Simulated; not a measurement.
**Charge state −1 of H_i (bond centre, by O) in MgO (Fm-3m)**

How does the lattice of MgO (Fm-3m) respond to H_i (bond centre, by O) at charge −1, and which states lie at the filling edge? The model is a cell of 32 host atoms with 1 H put in.

Main program and level: unnamed code; plane-wave PAW DFT, LDA; relaxation and single points of a defect supercell at fixed charge in a uniform background.

## 1. The starting structure

The cell holds 33 atoms: 16 Mg, 16 O and 1 H. Its edges and angles: a = 7.206 Å, b = 7.206 Å, c = 7.206 Å, α = 109.5°, β = 109.5°, γ = 109.5°. It derives from MgO (space group Fm-3m). Nearest the centre at fractional (0.375, 0.375, 0.500): H33 at 0.00 Å, Mg6 at 1.04 Å, O27 at 1.04 Å, Mg10 at 2.33 Å, O21 at 2.33 Å, O23 at 2.33 Å, O18 at 2.33 Å, Mg7 at 2.33 Å. The cell carries charge −1.

Known beforehand: the electronic dielectric constant, 3.24, and the static one, 10.37, from a response run on this crystal (DFPT, PBEsol) at that run's own cell.

The cell's shortest repeat is 7.2 Å.

## 2. Relaxing the atoms, LDA

Each atom starts 0.05 Å or so off its site in a random direction: a symmetric start keeps its symmetry, and would miss off-centre moves and Jahn–Teller distortions. Forces are taken at the zone centre alone. The cell holds 1 electron more than the neutral one, with a uniform background that keeps it neutral on the whole.

The input, qm1.relax/input.yaml:

```yaml
crystal:
  lattice:
    - [-4.16059309, 4.16059309, 4.16059309]
    - [4.16059309, -4.16059309, 4.16059309]
    - [4.16059309, 4.16059309, -4.16059309]
  atoms:
    - { symbol: Mg, position: [0.0, 0.0, 0.0] }
    - { symbol: Mg, position: [0.0, 0.25, 0.75] }
    - { symbol: Mg, position: [0.0, 0.5, 0.5] }
    - { symbol: Mg, position: [0.0, 0.75, 0.25] }
    - { symbol: Mg, position: [0.25, 0.0, 0.75] }
    - { symbol: Mg, position: [0.25, 0.25, 0.5] }
    - { symbol: Mg, position: [0.25, 0.5, 0.25] }
    - { symbol: Mg, position: [0.25, 0.75, 0.0] }
    - { symbol: Mg, position: [0.5, 0.0, 0.5] }
    - { symbol: Mg, position: [0.5, 0.25, 0.25] }
    - { symbol: Mg, position: [0.5, 0.5, 0.0] }
    - { symbol: Mg, position: [0.5, 0.75, 0.75] }
    - { symbol: Mg, position: [0.75, 0.0, 0.25] }
    - { symbol: Mg, position: [0.75, 0.25, 0.0] }
    - { symbol: Mg, position: [0.75, 0.5, 0.75] }
    - { symbol: Mg, position: [0.75, 0.75, 0.5] }
    - { symbol: O, position: [0.0, 0.0, 0.5] }
    - { symbol: O, position: [0.0, 0.25, 0.25] }
    - { symbol: O, position: [0.0, 0.5, 0.0] }
    - { symbol: O, position: [0.0, 0.75, 0.75] }
    - { symbol: O, position: [0.25, 0.0, 0.25] }
    - { symbol: O, position: [0.25, 0.25, 0.0] }
    - { symbol: O, position: [0.25, 0.5, 0.75] }
    - { symbol: O, position: [0.25, 0.75, 0.5] }
    - { symbol: O, position: [0.5, 0.0, 0.0] }
    - { symbol: O, position: [0.5, 0.25, 0.75] }
    - { symbol: O, position: [0.5, 0.5, 0.5] }
    - { symbol: O, position: [0.5, 0.75, 0.25] }
    - { symbol: O, position: [0.75, 0.0, 0.75] }
    - { symbol: O, position: [0.75, 0.25, 0.5] }
    - { symbol: O, position: [0.75, 0.5, 0.25] }
    - { symbol: O, position: [0.75, 0.75, 0.0] }
  supercell: [1, 1, 1]
  defects: [{ interstitial: { symbol: H, position: [0.375, 0.375, 0.5] } }]
total_charge: -1
basis:
  ecutwfc: 420
  xc_grid: 2
hamiltonian:
  xc: lda
  pseudopotentials: { kind: paw, paw: { folder: soft_1 }, xc_functional: pbe }
kpoints:
  mp_grid: { grid: [1, 1, 1] }
scf:
  occupations: { method: fixed }
  max_iter: 100
output:
  forces: true
  charged_corrections: { epsilon: 3.24, static_epsilon: 10.37 }
relax:
  f_tol: 0.01
  max_steps: 80
  random_displacement: { amplitude: 0.05, seed: 5930 }
checkpoint:
  write: "../qm1.relax.run"
  compress: false
  write_wavefunctions: true
  write_every: 100000
```

Command:

```console
$ dft run input.yaml --threads 8 --pin off --max-ram 15073MiB --backend cpu --events-out ev --progress --plain --runs-dir out
```

Numbers of over 12 decimals in the logs are rounded to 6 here.

What it wrote:

```text
[... repeated set-up lines and file paths are left out, and long positions are rounded to six places ...]
Engine: dft, x86_64-unknown-linux-gnu
Pseudopotentials: kind: paw
Pseudopotential: Mg, paw, valence charge 10, recommended cutoff 420 eV (normal), soft_1/Mg.paw
Pseudopotential: O, paw, valence charge 6, recommended cutoff 420 eV (normal), soft_1/O.paw
Pseudopotential: H, paw, valence charge 1, recommended cutoff 420 eV (normal), soft_1/H.paw
Functional definition: SPW92
  exchange = slater_x
  correlation = pw_c
Crystal: 33 atoms, lattice volume = 288.088 Å³
Basis set: ecut = 420 eV, 5481 PW (Γ), exchange–correlation on 100×100×100 points (8 copies of the dense FFT grid, shifted against one another)
Bands: 162, of which v1, the nominal top of the filled ones, is band 129 counted from 1 (128 counted from 0)
Symmetry: 1 space group operations
k-points: 1
Non-local potential: Mg, projectors of the file, l = 0: 3, l = 1: 2, l = 2: 1
Non-local potential: O, projectors of the file, l = 0: 2, l = 1: 2, l = 2: 1
Non-local potential: H, projectors of the file, l = 0: 2, l = 1: 1
PAW form: soft (Blöchl's): semilocal exchange-correlation on the pseudo side does not see the compensation charge
PAW frozen core: Mg, regenerated for the run's functional, and the local potential with it (the file was generated under x = pbe(κ = 0.804, μ = 0.219515), c = pbe(β = 0.066725))
PAW frozen core: O, regenerated for the run's functional, and the local potential with it (the file was generated under x = pbe(κ = 0.804, μ = 0.219515), c = pbe(β = 0.066725))
PAW one-centre angular grid: Mg, 110 points (default); XC on 64 Gauss nodes
PAW one-centre angular grid: O, 110 points (default); XC on 64 Gauss nodes
PAW one-centre angular grid: H, 110 points (default); XC on 64 Gauss nodes
Initial density: superposition of atomic densities (chi_scale 0.1, normalization cell, long waves kept (reshape's long-wave potential 0.04 eV rms))
Initial wavefunctions: pseudopotential atomic-orbital guess
Functional: x = slater, c = lda
SCF iter   1: F=—  HF=-39354.661378 eV  |F-HF|=—  |Δ(HF+E_count)|=         —  Δρ=6.22e-2  dr2=6.13e0  ethr=3.10e-3  ⟨swp⟩=5.0  Hψ=486  notcnv=0  defer=33
preconditioner: auto → Resta (q_TF=auto, 2.679 Å⁻¹)  ε∞=3.3  [insulator: Δε(μ)=2.546 eV  Ē_g=16.437 eV  n_scr=86 (ndim 8)  ℏωp=24.9 eV  f_vac=0.000  ε∞_Penn≈3.3]
SCF iter   2: F=—  HF=-39354.021862 eV  |F-HF|=—  |Δ(HF+E_count)|=   6.40e-1  Δρ=3.06e-2  dr2=1.68e0  ethr=2.38e-3  ⟨swp⟩=6.0  Hψ=283  notcnv=0  defer=30
SCF iter   3: F=—  HF=-39354.200436 eV  |F-HF|=—  |Δ(HF+E_count)|=   1.79e-1  Δρ=1.22e-2  dr2=3.09e-1  ethr=6.50e-4  ⟨swp⟩=4.0  Hψ=420  notcnv=0  defer=30
SCF iter   4: F=—  HF=-39354.146857 eV  |F-HF|=—  |Δ(HF+E_count)|=   5.36e-2  Δρ=2.92e-3  dr2=1.81e-2  ethr=1.20e-4  ⟨swp⟩=4.0  Hψ=255  notcnv=0  defer=31
SCF iter   5: F=—  HF=-39354.145371 eV  |F-HF|=—  |Δ(HF+E_count)|=   1.49e-3  Δρ=1.05e-3  dr2=2.30e-3  ethr=7.00e-6  ⟨swp⟩=4.0  Hψ=203  notcnv=0  defer=31
SCF iter   6: F=—  HF=-39354.145260 eV  |F-HF|=—  |Δ(HF+E_count)|=   1.11e-4  Δρ=3.55e-4  dr2=2.27e-4  ethr=8.90e-7  ⟨swp⟩=2.0  Hψ=229  notcnv=0  defer=31
SCF iter   7: F=—  HF=-39354.145327 eV  |F-HF|=—  |Δ(HF+E_count)|=   6.66e-5  Δρ=6.72e-5  dr2=7.38e-6  ethr=8.80e-8  ⟨swp⟩=2.0  Hψ=194  notcnv=0  defer=31
SCF iter   8: F=-39354.145326 eV  HF=-39354.145328 eV  |F-HF|=1.63e-6  |Δ(HF+E_count)|=   1.43e-6  Δρ=3.39e-5  dr2=2.19e-6  ethr=9.69e-10  ⟨swp⟩=5.0  Hψ=535  notcnv=0
SCF 1 converged in 8 iterations: F = -39354.145326 eV  dr2 = 2.19e-6
  greatest PAW one-centre occupation: 1.003 electrons in one spin orbital (limit 2), on the Mg atom at site 5 (counted from 0), in its partial waves of l = 1
relax step   1: F+E_penalty+E_count = -39354.14532633 eV  Δ(F+E_penalty+E_count) = +0.000e0 eV  max|allowed force component| = 1.829e1 eV/Å  Δτ_max = 0.0000 Å  (8 SCF iters, dr2 threshold 2.50e-6 eV, accepted)
[... the SCF cycles and remarks between the steps are left out from here to the last step ...]
relax step   2: F+E_penalty+E_count = -39356.58391206 eV  Δ(F+E_penalty+E_count) = -2.439e0 eV  max|allowed force component| = 1.088e1 eV/Å  Δτ_max = 0.0863 Å  (5 SCF iters, dr2 threshold 1.00e-4 eV, accepted)
relax step   3: F+E_penalty+E_count = -39358.59208040 eV  Δ(F+E_penalty+E_count) = -2.008e0 eV  max|allowed force component| = 2.614e0 eV/Å  Δτ_max = 0.1526 Å  (6 SCF iters, dr2 threshold 1.00e-4 eV, accepted)
relax step   4: F+E_penalty+E_count = -39358.99274221 eV  Δ(F+E_penalty+E_count) = -4.007e-1 eV  max|allowed force component| = 4.622e-1 eV/Å  Δτ_max = 0.2000 Å  (6 SCF iters, dr2 threshold 1.00e-4 eV, accepted)
relax step   5: F+E_penalty+E_count = -39359.15827277 eV  Δ(F+E_penalty+E_count) = -1.655e-1 eV  max|allowed force component| = 6.172e-1 eV/Å  Δτ_max = 0.2000 Å  (6 SCF iters, dr2 threshold 1.34e-5 eV, accepted)
relax step   6: F+E_penalty+E_count = -39359.23571965 eV  Δ(F+E_penalty+E_count) = -7.745e-2 eV  max|allowed force component| = 7.879e-1 eV/Å  Δτ_max = 0.0588 Å  (6 SCF iters, dr2 threshold 2.38e-5 eV, accepted)
relax step   7: F+E_penalty+E_count = -39359.35871862 eV  Δ(F+E_penalty+E_count) = -1.230e-1 eV  max|allowed force component| = 1.183e0 eV/Å  Δτ_max = 0.0752 Å  (6 SCF iters, dr2 threshold 1.00e-4 eV, accepted)
relax step   8: F+E_penalty+E_count = -39359.95000073 eV  Δ(F+E_penalty+E_count) = -5.913e-1 eV  max|allowed force component| = 1.211e0 eV/Å  Δτ_max = 0.1955 Å  (7 SCF iters, dr2 threshold 1.00e-4 eV, accepted)
relax step   9: F+E_penalty+E_count = -39360.26259678 eV  Δ(F+E_penalty+E_count) = -3.126e-1 eV  max|allowed force component| = 1.227e0 eV/Å  Δτ_max = 0.1951 Å  (6 SCF iters, dr2 threshold 1.00e-4 eV, accepted)
relax step  10: F+E_penalty+E_count = -39360.56870251 eV  Δ(F+E_penalty+E_count) = -3.061e-1 eV  max|allowed force component| = 1.449e0 eV/Å  Δτ_max = 0.2000 Å  (6 SCF iters, dr2 threshold 1.00e-4 eV, accepted)
relax step  11: F+E_penalty+E_count = -39360.89162552 eV  Δ(F+E_penalty+E_count) = -3.229e-1 eV  max|allowed force component| = 7.893e-1 eV/Å  Δτ_max = 0.1955 Å  (6 SCF iters, dr2 threshold 1.00e-4 eV, accepted)
relax step  12: F+E_penalty+E_count = -39361.12467680 eV  Δ(F+E_penalty+E_count) = -2.331e-1 eV  max|allowed force component| = 3.099e-1 eV/Å  Δτ_max = 0.2000 Å  (6 SCF iters, dr2 threshold 1.00e-4 eV, accepted)
relax step  13: F+E_penalty+E_count = -39361.14667804 eV  Δ(F+E_penalty+E_count) = -2.200e-2 eV  max|allowed force component| = 1.883e-2 eV/Å  Δτ_max = 0.0641 Å  (5 SCF iters, dr2 threshold 1.48e-5 eV, accepted)
relax step  14: F+E_penalty+E_count = -39361.14667946 eV  Δ(F+E_penalty+E_count) = -1.421e-6 eV  max|allowed force component| = 1.874e-2 eV/Å  Δτ_max = 0.0000 Å  (4 SCF iters, accepted)
SCF iter   1: F=—  HF=-39361.146802 eV  |F-HF|=—  |Δ(HF+E_count)|=         —  Δρ=2.07e-4  dr2=7.70e-5  ethr=3.78e-7  ⟨swp⟩=4.0  Hψ=285  notcnv=0  defer=30
SCF iter   2: F=—  HF=-39361.146782 eV  |F-HF|=—  |Δ(HF+E_count)|=   2.04e-5  Δρ=1.11e-4  dr2=2.16e-5  ethr=2.98e-8  ⟨swp⟩=2.0  Hψ=173  notcnv=0  defer=30
SCF iter   3: F=—  HF=-39361.146777 eV  |F-HF|=—  |Δ(HF+E_count)|=   4.72e-6  Δρ=4.69e-5  dr2=5.05e-6  ethr=8.37e-9  ⟨swp⟩=2.0  Hψ=200  notcnv=0  defer=30
SCF iter   4: F=-39361.146776 eV  HF=-39361.146776 eV  |F-HF|=2.31e-8  |Δ(HF+E_count)|=   1.26e-6  Δρ=6.01e-6  dr2=7.00e-8  ethr=3.88e-11  ⟨swp⟩=3.0  Hψ=615  notcnv=0
SCF 15 converged in 4 iterations: F = -39361.146776 eV  dr2 = 7.00e-8
relax step  15: F+E_penalty+E_count = -39361.14677609 eV  Δ(F+E_penalty+E_count) = -9.662e-5 eV  max|allowed force component| = 1.123e-3 eV/Å  Δτ_max = 0.0026 Å  (4 SCF iters, accepted)
NSCF: frozen V_eff on 1 k-points
the band table was solved once a step of the walk had ended and its energy, with any forces and stress, was formed, with the checks that follow a solve (740 applications of the Hamiltonian). They found nothing against the state; [...]
SCF converged after 4 iterations
Free energy (F): -39361.146776 eV
Harris-Foulkes:  -39361.146776 eV  (|F-HF|=2.31e-8)
Internal energy: -39361.146776 eV  (E = F + TS)
E sigma→0 (E₀):  -39361.146776 eV
Fermi energy:    10.735700 eV
--- Per-component energies (eV) ---
  E_band       = -4597.602651
  E_kinetic    = 3937.856965
  E_local      = -26684.393765  (includes V_loc(G=0)·N_el)
  E_nonlocal   = 3994.724429
  E_hartree    = 8817.136835
  E_xc         = -1614.316854
  E_vxc        = -2083.162178  (∫ρ·V_xc dr)
  E_paw        = -6899.075057  (= ΣΔE_a)
  E_vpaw       = -1396.911121  (= ΣTr[D̂ρ^β])
  E_aug_tail   = 0.010839  (compensation charges beyond the density's cutoff)
  E_ewald      = -20917.048581
  E_core_change = 3.958414  (= ΣΔE_core)
  E_smearing   = -0.000000  (= −TS)
  E_closure    = 0.000000  (closes the sum)
  E_deformation_potential = -19.072732  (in the stress; not in F)
  Σ components = -39361.146776   (vs F -39361.146776, Δ=0.00e0)
--- Forces (eV/Å), atoms counted from 1 ---
  atom   1  Mg     0.00106024     0.00101245     0.00105156
  atom   2  Mg     0.00007342     0.00035163    -0.00005109
  atom   3  Mg    -0.00035222     0.00007909     0.00017604
  atom   4  Mg     0.00024216    -0.00009445     0.00026275
  atom   5  Mg     0.00033270     0.00003144    -0.00000731
  atom   6  Mg    -0.00108639    -0.00112264     0.00103604
  atom   7  Mg    -0.00109493     0.00105368    -0.00104687
  atom   8  Mg     0.00044443     0.00005590     0.00005786
  atom   9  Mg     0.00004479    -0.00031186     0.00012062
  atom  10  Mg     0.00101912    -0.00107636    -0.00099138
  atom  11  Mg     0.00013161     0.00011511    -0.00039331
  atom  12  Mg    -0.00034857    -0.00020819    -0.00026389
  atom  13  Mg    -0.00010117     0.00026338     0.00024498
  atom  14  Mg     0.00000260     0.00042633     0.00012068
  atom  15  Mg    -0.00017681    -0.00035346    -0.00026635
  atom  16  Mg    -0.00023385    -0.00026108    -0.00019727
  atom  17  O     -0.00009472    -0.00009570    -0.00016585
  atom  18  O     -0.00012487     0.00025348     0.00042475
  atom  19  O      0.00008877    -0.00012861     0.00003172
  atom  20  O     -0.00005000    -0.00004581    -0.00019426
  atom  21  O      0.00016113    -0.00011071     0.00033039
  atom  22  O      0.00034752     0.00032342    -0.00017553
  atom  23  O      0.00020984    -0.00007649     0.00014788
  atom  24  O      0.00006331     0.00006204    -0.00000348
  atom  25  O     -0.00010762     0.00006803     0.00001098
  atom  26  O     -0.00008507     0.00020146     0.00020544
  atom  27  O     -0.00022873    -0.00022468    -0.00057460
  atom  28  O      0.00000948     0.00002135     0.00008773
  atom  29  O     -0.00005150    -0.00005968    -0.00015303
  atom  30  O      0.00012706     0.00009797    -0.00002381
  atom  31  O      0.00004030    -0.00000609     0.00013150
  atom  32  O     -0.00013380    -0.00008168    -0.00010059
  atom  33  H     -0.00009010    -0.00013952     0.00015570
  max |Σ_I F_I| component: 3.81e-5 eV/Å
--- Charged-cell corrections in eV (Makov–Payne, q = -1.000 e, ε = 10.370) ---
  F (periodic)     = -39361.146776  (uncorrected; the corrections below are reported, never added to it)
  E_corr1          = +0.303646  (monopole, q²α_M/2εL)
  F Makov-Payne    = -39360.843130  (F + E_corr1; no measured alignment; for a localised charge, not one spread in a band: unchecked)
  no potential alignment in this run, which stands beside a crystal: run the host's input off dft write-host-input, and read the two finished runs by dft place-levels (neither reads a slab, a wire or a sheet, whose cell leaves a vacuum)
--- Band table (eV) ---
  k-point 0: bands = ["-63.4005", "-63.3957", "-63.3956", "-63.3955", [... 154 left out ...] "20.6458", "20.9736", "20.9736", "21.7159"]
--- Relaxed structure (15 steps of the walk, 15 accepted, 0 SCFs on fresh bases) ---
  F+E_penalty+E_count = -39361.14677609 eV   max|allowed force component| = 1.123e-3 eV/Å
  atoms:
    - { symbol: Mg, position: [0.009256, 0.009051, 0.012862] }
    - { symbol: Mg, position: [0.003276, 0.253790, 0.752791] }
    - { symbol: Mg, position: [-9.54804517403695e-5, 0.504508, 0.508318] }
    - { symbol: Mg, position: [0.003277, 0.748979, 0.257599] }
    - { symbol: Mg, position: [0.253995, 0.003070, 0.752791] }
    - { symbol: Mg, position: [0.253997, 0.253792, 0.502349] }
    - { symbol: Mg, position: [0.253997, 0.498536, 0.257602] }
    - { symbol: Mg, position: [0.253996, 0.748979, 0.006877] }
    - { symbol: Mg, position: [0.504714, -0.000300, 0.508318] }
    - { symbol: Mg, position: [0.498740, 0.253792, 0.257603] }
    - { symbol: Mg, position: [0.504715, 0.504510, 0.003511] }
    - { symbol: Mg, position: [0.508091, 0.758604, 0.762412] }
    - { symbol: Mg, position: [0.749184, 0.003071, 0.257599] }
    - { symbol: Mg, position: [0.749184, 0.253790, 0.006877] }
    - { symbol: Mg, position: [0.758810, 0.507885, 0.762412] }
    - { symbol: Mg, position: [0.758810, 0.758605, 0.511694] }
    - { symbol: O, position: [0.001783, 0.001577, 0.501340] }
    - { symbol: O, position: [-0.030536, 0.253786, 0.257596] }
    - { symbol: O, position: [0.001780, 0.497527, 0.005383] }
    - { symbol: O, position: [0.010263, 0.757839, 0.761648] }
    - { symbol: O, position: [0.253993, -0.030739, 0.257597] }
    - { symbol: O, position: [0.253994, 0.253788, -0.026925] }
    - { symbol: O, position: [0.253996, 0.506003, 0.753552] }
    - { symbol: O, position: [0.253996, 0.749743, 0.509815] }
    - { symbol: O, position: [0.497732, 0.001575, 0.005383] }
    - { symbol: O, position: [0.506208, 0.253790, 0.753552] }
    - { symbol: O, position: [0.538533, 0.538328, 0.542132] }
    - { symbol: O, position: [0.506211, 0.749744, 0.257599] }
    - { symbol: O, position: [0.758045, 0.010057, 0.761648] }
    - { symbol: O, position: [0.749948, 0.253790, 0.509814] }
    - { symbol: O, position: [0.749948, 0.506005, 0.257599] }
    - { symbol: O, position: [0.758045, 0.757840, 0.013866] }
    - { symbol: H, position: [0.254001, 0.253797, 0.257615] }
```

Wall time 12 s (8 threads of Intel Xeon at 2.80GHz (Skylake/Cascade Lake), shared host); peak memory 0.51 GiB; 61 s of CPU time.

Step by step:

```tsv
step	energy less that of the first step (eV)	largest force component (eV/Å)
1	0.0000	18.2911
2	-2.4386	10.8842
3	-4.4468	2.6136
4	-4.8474	0.4622
5	-5.0129	0.6172
6	-5.0904	0.7879
7	-5.2134	1.1834
8	-5.8047	1.2111
9	-6.1173	1.2272
10	-6.4234	1.4495
11	-6.7463	0.7893
12	-6.9794	0.3099
13	-7.0014	0.0188
14	-7.0014	0.0187
15	-7.0015	0.0011
```

The atoms that moved most (Å, from the sites as typed, ahead of the random displacement):

```tsv
atom	dx	dy	dz	length
H33	-1.009	-1.009	0.000	1.426
O27	0.175	0.175	0.144	0.286
O18	0.175	-0.112	-0.144	0.253
O21	-0.112	0.175	-0.144	0.253
O22	-0.112	-0.112	0.144	0.214
O32	0.058	0.058	0.008	0.082
Mg1	0.053	0.053	0.022	0.079
Mg15	0.049	0.055	0.017	0.075
```

The relaxed structure:

```xyz
33
Lattice="-4.1606 4.1606 4.1606 4.1606 -4.1606 4.1606 4.1606 4.1606 -4.1606" Properties=species:S:1:pos:R:3 pbc="T T T"
Mg    0.0527    0.0544    0.0227
Mg    4.1743    2.0898   -2.0625
Mg    4.2144    0.0155   -0.0163
Mg    4.1743   -2.0308    2.0581
Mg    2.0881    4.1761   -2.0625
Mg    2.0892    2.0909    0.0226
Mg    2.0892    0.0544    2.0592
Mg    2.0880   -2.0308    4.1444
Mg    0.0138    4.2161   -0.0162
Mg    0.0527    2.0909    2.0592
Mg    0.0138    0.0155    4.1844
Mg    4.2144    2.1298    2.0981
Mg   -2.0325    4.1760    2.0581
Mg   -2.0325    2.0897    4.1443
Mg    2.1281    4.2161    2.0981
Mg    2.1281    2.1298    4.1844
O     2.0850    2.0867   -2.0719
O     2.2547   -0.1112   -0.1429
O     2.0850   -2.0402    2.0550
O     6.2793    0.0585    0.0269
O    -0.1129    2.2564   -0.1429
O    -0.1129   -0.1112    2.2247
O     4.1837    2.0867    0.0268
O     4.1837    0.0585    2.0550
O    -2.0419    2.0867    2.0550
O     2.0850    4.1854    0.0268
O     2.2547    2.2564    2.2248
O     2.0850    0.0585    4.1538
O     0.0568    6.2810    0.0269
O     0.0568    4.1854    2.0550
O     0.0568    2.0867    4.1537
O     0.0568    0.0585    6.2493
H     1.0710    1.0727    1.0409
```

The largest force component ends at 0.0011 eV/Å, within the tolerance of 0.01 eV/Å. The energy fell by 7.00 eV, counted from the randomly displaced start.

Neighbours of H33 at the end:

```tsv
atom	distance (Å)
Mg6	1.764
Mg7	1.764
Mg10	1.764
Mg1	1.764
O27	2.050
O21	2.050
O18	2.050
O22	2.050
```

[end of part 1 of 2]

[Logs are printed without paths, hosts, clocks, repeated set-up lines and the standing remarks that a program may print on its own settings, such as how far it seeks lower states.]

[Hosts, paths, dates, database ids (printed as entryN), source tags and the programs' standing remarks are cut or masked in the printed files.]

[A defect's name tells the site on which it was built; relaxed atoms can leave that site.]

[For some hosts the program warned that the k-mesh of the response run may be too coarse for force constants and the static dielectric constant; such warnings are not shown here.]
